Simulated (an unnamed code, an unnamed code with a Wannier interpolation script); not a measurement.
# G0W0 band structure of TiO2 (Anatase)

Aim: the G0W0 bands of TiO2 (Anatase) along the symmetry lines, with the gap off the mesh.

Method: PBE, Wannier functions and G0W0, plane waves, PAW, in the unnamed code.

**The experiments to reproduce.**

- Gap 3.19 eV: optical gap from absorption edge; single-beam photoacoustic spectroscopy; powder (commercial TIO-13 powder, 93% anatase, no rutile, 70 m2/g) (“Combined Spectroscopic Methods of Determination of Density of Electronic States: Comparative Analysis of Diffuse Reflectance Spectroelectrochemistry and Reversed Double-Beam Photoacoustic Spectroscopy”, 2021, pmc:8041308).

- Gap 3.3 eV: indirect optical gap from Tauc plot; spectroscopic ellipsometry, Tauc plot; film (electron-beam evaporated polycrystalline film on Si, about 100 nm, slightly oxygen deficient (about 2 at%)) (“Defective TiO2 with high photoconductive gain for efficient and stable planar heterojunction perovskite solar cells”, 2016, pmc:4992141).

- Gap 3.17 eV: gap from valence band edge and flat band potential; valence-band XPS and Mott-Schottky plots; film (“Enhancement of Titania Photoanode Performance by Sandwiching Copper between Two Titania Layers”, 2020, pmc:7579609).

- Gap 3.18 ± 0.03 eV: direct optical gap from Kubelka-Munk plot; UV-Vis diffuse reflectance; 300 K; powder (“Effect of Ethylene Glycol: Citric Acid Molar Ratio and pH on the Morphology, Vibrational, Optical and Electronic Properties of TiO2 and CuO Powders Synthesized by Pechini Method”, 2022, pmc:9369947).

- Gap 3.98 eV: direct quasiparticle gap around Gamma; experiment quoted from earlier work; bulk crystal (anatase, value from earlier experiment) (quoted in “Giant exciton Mott density in anatase TiO2”, 2020, arxiv:2007.10051).

This is a selection; 13 further reports are not listed.

**1. The starting structure**

Symmetry: I4_1/amd, No. 141, tetragonal system. The conventional cell has a = 3.784 Å, b = 3.784 Å, c = 9.515 Å, α = 90.00°, β = 90.00°, γ = 90.00°. Ti has 6 O at 1.93 to 1.98 Å nearest. O has 3 Ti at 1.93 to 1.98 Å nearest. Farther neighbours and most contacts between anions are not listed.

The cell and positions come from the Crystallography Open Database and are kept as given unless a step says otherwise. The default PAW set here is soft_2. Its files were made with PBE.

**2. PBE bands**

Levels along a band path, at the cheap level, show where the edges lie and whether the meshes to come will hold them.

This step: DFT, PBE, plane waves, PAW.

input.yaml reads:

```yaml
crystal:
  lattice:
    - [-1.8921, 1.8921, 4.7573]
    - [1.8921, -1.8921, 4.7573]
    - [1.8921, 1.8921, -4.7573]
  atoms:
    - { symbol: Ti, position: [0.0, 0.0, 0.0] }
    - { symbol: Ti, position: [0.75, 0.25, 0.5] }
    - { symbol: O, position: [0.2081, 0.2081, 0.0] }
    - { symbol: O, position: [0.9581, 0.4581, 0.5] }
    - { symbol: O, position: [0.5419, 0.0419, 0.5] }
    - { symbol: O, position: [0.7919, 0.7919, 0.0] }
kpoints:
  mp_grid: { grid: [6, 6, 6] }
  band_path:
    path:
      - [[0.0, 0.0, 0.0], [0.0, 0.0, 0.5], [0.25, 0.25, 0.25], [0.0, 0.5, 0.0], [0.0, 0.0, 0.0], [0.5, 0.5, -0.5], [0.28954641, 0.71045359, -0.28954641]]
      - [[-0.28954641, 0.28954641, 0.28954641], [0.0, 0.0, 0.0]]
      - [[0.0, 0.0, 0.5], [-0.07909283, 0.07909283, 0.5]]
      - [[0.5, 0.5, -0.07909283], [0.5, 0.5, -0.5]]
    npoints: 10
hamiltonian:
  xc: pbe
scf:
  occupations: { method: fermi_dirac, width: 0.02 }
  n_extra_bands: 36
output:
  eigenvalues: true
  fatbands: true
  write_density: true
  write_potential: true
  elf: true
  volumetric_format: npy
```

The run is started by

```bash
> dft run input.yaml --threads 3 --pin off --max-ram 64512MiB --backend cuda --events-out ev --progress --plain --runs-dir out --devices 1 --max-vram 24GiB  # rebuilt from the run's record
```

Numbers of over 12 decimals in the logs are rounded to 6 here.

Log:

```text
scf.n_extra_bands = 36 over 24 filled bands (N_el = 48.0): the run solves 60 bands
GPUs: using 1 of 1 available (devices: 1).
Engine: dft, x86_64-unknown-linux-gnu
Pseudopotentials: kind: paw
Pseudopotential: Ti, paw, valence charge 12, recommended cutoff 420 eV (normal), Ti.paw
Pseudopotential: O, paw, valence charge 6, recommended cutoff 420 eV (normal), O.paw
Functional definition: PBE
  parameter kappa = 0.804
  parameter beta = 0.066725
  exchange = pbe_x(kappa = kappa, mu = beta*pi^2/3)
  correlation = pbe_c(beta = beta)
device memory: the entry about to start is reckoned to put 2.6 GiB on a device that reports 46.0 GiB free (of which the cap on the GPU budget leaves the run 24.0 GiB)
GPU FFT provider: cuFFT
GPU libraries: cuBLAS 13.8.2, cuFFT 12.4.0, cuSOLVER 12.3.4
Crystal: 6 atoms, lattice volume = 68.125 Å³
Basis set: ecut = 420 eV, 1315 PW (Γ)
Bands: 60, of which v1, the nominal top of the filled ones, is band 24 counted from 1 (23 counted from 0)
Symmetry: 16 space group operations
Space group: I41/amd (ITA 141), of the structure as read, at distance tolerance 4.1e-5 Å
k-points: 30 of 216
Non-local potential: Ti, projectors of the file, l = 0: 3, l = 1: 2, l = 2: 3, l = 3: 1
Non-local potential: O, projectors of the file, l = 0: 2, l = 1: 2, l = 2: 1
PAW form: soft (Blöchl's): semilocal exchange-correlation on the pseudo side does not see the compensation charge
PAW one-centre angular grid: Ti, 590 points (default); XC on 64 Gauss nodes
PAW one-centre angular grid: O, 110 points (default); XC on 64 Gauss nodes
Initial density: superposition of atomic densities (neutral atoms: chi_scale 0, normalization atom), corrected by the library's trained network
Initial wavefunctions: pseudopotential atomic-orbital guess
GPU buffer pool allocated for 64000 grid points (all kernels)
GPU transforms: local potential and band sums: pruned to the plane-wave sphere, on 40×40×40
Functional: x = pbe(κ = 0.804, μ = 0.219515), c = pbe(β = 0.066725)
SCF iter   1: F=—  HF=-7277.469364 eV  |F-HF|=—  |Δ(HF+E_count)|=         —  Δρ=3.43e-3  dr2=3.09e-3  ethr=1.77e-3  ⟨swp⟩=5.7  Hψ=8165  notcnv=0  defer=298
preconditioner: auto → none  [insulator: Δε(μ)=2.183 eV  Ē_g=23.297 eV  σ=0.020 eV  W_gap=1.00  n_scr=14 (ndim 8)  ℏωp=25.4 eV  f_vac=0.102  D(μ)=0.00/eV (n_scr^D=0)  ε∞_Penn≈2.2]
SCF iter   2: F=—  HF=-7277.470976 eV  |F-HF|=—  |Δ(HF+E_count)|=   1.61e-3  Δρ=2.57e-3  dr2=3.31e-3  ethr=6.45e-6  ⟨swp⟩=2.8  Hψ=2789  notcnv=0  defer=900
SCF iter   3: F=—  HF=-7277.471120 eV  |F-HF|=—  |Δ(HF+E_count)|=   1.45e-4  Δρ=1.47e-3  dr2=1.03e-3  ethr=6.45e-6  ⟨swp⟩=2.0  Hψ=1537  notcnv=0  defer=900
SCF iter   4: F=—  HF=-7277.471306 eV  |F-HF|=—  |Δ(HF+E_count)|=   1.86e-4  Δρ=6.44e-4  dr2=1.82e-4  ethr=2.14e-6  ⟨swp⟩=2.0  Hψ=1024  notcnv=0  defer=900
SCF iter   5: F=—  HF=-7277.471422 eV  |F-HF|=—  |Δ(HF+E_count)|=   1.16e-4  Δρ=1.53e-4  dr2=1.06e-5  ethr=3.79e-7  ⟨swp⟩=2.2  Hψ=1163  notcnv=0  defer=900
SCF iter   6: F=—  HF=-7277.471112 eV  |F-HF|=—  |Δ(HF+E_count)|=   3.11e-4  Δρ=1.42e-5  dr2=5.49e-8  ethr=2.08e-10  ⟨swp⟩=11.2  Hψ=10528  notcnv=0
SCF iter   7: F=-7277.471112 eV  HF=-7277.471112 eV  |F-HF|=8.49e-10  |Δ(HF+E_count)|=   7.01e-8  Δρ=1.37e-6  dr2=3.95e-10  ethr=1.14e-10  ⟨swp⟩=2.0  Hψ=5590  notcnv=0
SCF 1 converged in 7 iterations: F = -7277.471112 eV  dr2 = 3.95e-10
[...]
device memory: the entry about to start is reckoned to put 6.3 GiB on a device that reports 53.6 GiB free (of which the cap on the GPU budget leaves the run 24.0 GiB)
NSCF: frozen V_eff on 94 k-points, pencils in batches of 32, up to order 264
SCF converged after 7 iterations
Free energy (F): -7277.471112 eV
Harris-Foulkes:  -7277.471112 eV  (|F-HF|=8.49e-10)
Internal energy: -7277.471112 eV  (E = F + TS)
E sigma→0 (E₀):  -7277.471112 eV
Fermi energy:    8.387449 eV
--- Per-component energies (eV) ---
  E_band       = -455.209586
  E_kinetic    = 1248.477540
  E_local      = -3570.335358  (includes V_loc(G=0)·N_el)
  E_nonlocal   = 196.561116
  E_hartree    = 1385.285749
  E_xc         = -492.964842
  E_vxc        = -624.308776  (∫ρ·V_xc dr)
  E_paw        = -2722.309824  (= ΣΔE_a)
  E_vpaw       = -476.185234  (= ΣTr[D̂ρ^β])
  E_aug_tail   = 0.010058  (compensation charges beyond the density's cutoff)
  E_ewald      = -3322.195552
  E_smearing   = -0.000000  (= −TS)
  E_closure    = 0.000000  (closes the sum)
  Σ components = -7277.471112   (vs F -7277.471112, Δ=0.00e0)
--- Band table (eV; the first three rows and the last of 30) ---
  k-point 0: bands = [... 20 lower, 6.5768, 6.5768, 6.8602, 6.8602, 9.4570, 10.1978, 11.3380, 11.3380, ... 32 higher]
  k-point 1: bands = [... 20 lower, 5.9961, 6.1682, 6.6812, 7.0711, 10.2979, 10.3997, 10.5941, 11.0348, ... 32 higher]
  k-point 2: bands = [... 20 lower, 5.2662, 6.3837, 6.7441, 7.2230, 10.4094, 10.6689, 10.8330, 11.1644, ... 32 higher]
  k-point 29: bands = [... 20 lower, 6.0736, 6.0736, 7.2096, 7.2096, 9.8144, 9.8144, 11.1182, 11.1182, ... 32 higher]
```

The job ended after 4.1 s (1 × NVIDIA H100 80GB HBM3 (shared by 3 runs) with 3 threads of AMD EPYC 7R13 (Zen 3), shared host; peak memory 1 GiB).

Numbers from this step:

| Item | Value |
| --- | --- |
| filled bands | 24 |
| gap | 2.121 eV |
| valence top at | k = (0.000, 0.000, 0.450) |
| conduction bottom at | Γ |
| least direct gap | 2.463 eV |

The gap is indirect, with the least direct gap 0.34 eV higher.

Electronic bands along the path, in eV, zero at the top of the highest nominally filled band:

```csv
point,band 21,band 22,band 23,band 24,band 25,band 26,band 27,band 28
Γ,-0.76,-0.76,-0.48,-0.48,2.12,2.86,4.00,4.00
halfway,-1.84,-0.96,-0.60,-0.25,2.99,3.14,3.52,3.74
X,-2.06,-2.06,-0.05,-0.05,3.36,3.36,3.83,3.83
halfway,-1.81,-1.81,-0.14,-0.14,3.43,3.43,3.77,3.77
P,-1.60,-1.60,-0.25,-0.25,3.58,3.58,3.62,3.62
halfway,-1.89,-0.97,-0.60,-0.36,3.16,3.29,3.69,3.72
N,-1.97,-0.96,-0.84,-0.64,3.25,3.56,3.58,3.68
halfway,-1.35,-0.80,-0.78,-0.52,2.97,3.24,3.34,3.61
Γ,-0.76,-0.76,-0.48,-0.48,2.12,2.86,4.00,4.00
halfway,-1.07,-1.07,-0.24,-0.24,2.22,2.75,3.84,3.84
M,-1.26,-1.26,-0.13,-0.13,2.48,2.48,3.78,3.78
halfway,-1.31,-0.71,-0.61,-0.56,2.74,3.21,3.42,3.55
S,-1.19,-0.94,-0.91,-0.82,3.22,3.49,3.58,3.63
jump to S0,-1.19,-0.94,-0.91,-0.82,3.22,3.49,3.58,3.63
halfway,-1.49,-0.92,-0.82,-0.57,3.13,3.32,3.34,3.64
Γ,-0.76,-0.76,-0.48,-0.48,2.12,2.86,4.00,4.00
jump to X,-2.06,-2.06,-0.05,-0.05,3.36,3.36,3.83,3.83
halfway,-2.02,-2.02,-0.06,-0.06,3.35,3.35,3.82,3.82
R,-1.91,-1.91,-0.09,-0.09,3.33,3.33,3.77,3.77
jump to G,-1.91,-1.91,-0.09,-0.09,3.33,3.33,3.77,3.77
halfway,-1.09,-1.09,-0.53,-0.53,3.06,3.06,3.55,3.55
M,-1.26,-1.26,-0.13,-0.13,2.48,2.48,3.78,3.78
```

ELF in the ac plane of the conventional cell at fractional y = 0.000, with atoms of Ti and O within 0.2 Å of it. It is the smooth field of the valence electrons, not physical close to the nuclei.

Ten even steps from '_' (0.01) to '@' (0.81), each cell a mean:
```
==**++::##@@##++%%@@==--**++
**==::::##@@%%##%%@@++..--++
++==::..==**%%%%##**::::--==
@@@@%%--..::--==--....++%%@@
++%%@@++::==******--::##@@##
##@@@@====**--..++**--**@@%%
@@@@**::==##++==****::--%%@@
**++::__..==++**++--__..--++
..____..--==++++====::____..
____..++%%@@@@@@@@@@##--____
____::**@@@@##++%%@@%%++..__
____..**@@@@%%##@@@@%%==____
______--**%%@@@@@@%%++..____
________::==++**++--..______
____________......__________
--::..__________________::::
%%##**--____________..==**%%
@@@@@@**::________..==%%@@@@
++%%@@%%==..______::**@@@@##
##@@@@%%==..______::**@@@@%%
%%%%##++::________..--**%%%%
==--::..__..::::::..__..--==
****==..::++##%%##==..::++**
..++##::++@@@@@@@@%%--==##--
```
Columns run along a (3.8 Å), rows up along c (9.5 Å), edges of the conventional cell, whose origin can differ from the input's. Atoms in or near the plane, at fractional coordinates: Ti at (0.00, 0.00), Ti at (0.50, 0.75), O at (0.00, 0.21), O at (0.50, 0.96), O at (0.50, 0.54), O at (0.00, 0.79).

Valence density in the ac plane of the conventional cell at fractional y = 0.000, with atoms of Ti and O within 0.2 Å of it. It is the smooth field of the valence electrons, not physical close to the nuclei.

Ten even steps from '_' (0.02 × 1e0 e/Å³) to '@' (9.50 × 1e0 e/Å³), each cell a mean:
```
%%**::__..--**##++::__..==##
::..______::++++==..____..::
____________......__________
--::..________..________..::
##++::____::==++--..__..--**
++==..__..++@@@@##--__..::++
....____..==##%%**::______..
__________..::::..__________
____________________________
__________..::--::__________
__________--**##++..________
__________::++++==..________
____________....____________
____________________________
____________________________
____________________________
____________________________
--::____________________..::
##++..__________________--**
++==..__________________::++
....______________________..
..__________________________
++--..__________________::==
@@##--____..::--::..__..++@@
```
Columns run along a (3.8 Å), rows up along c (9.5 Å), edges of the conventional cell, whose origin can differ from the input's. Atoms in or near the plane, at fractional coordinates: Ti at (0.00, 0.00), Ti at (0.50, 0.75), O at (0.00, 0.21), O at (0.50, 0.96), O at (0.50, 0.54), O at (0.00, 0.79).

(Continued in part 2 of 3.)

[Paths, hosts, dates, memory and timing lines, banners, echoed tables and standing remarks are left out of the program output.]

[Logs are printed without paths, hosts, clocks, repeated set-up lines and the standing remarks that a program may print on its own settings, such as how far it seeks lower states.]

[Runs of the session that timed out or met a known fault of the program may be left out.]

[Hosts, paths, dates, database ids (printed as entryN), source tags and the programs' standing remarks are cut or masked in the printed files.]
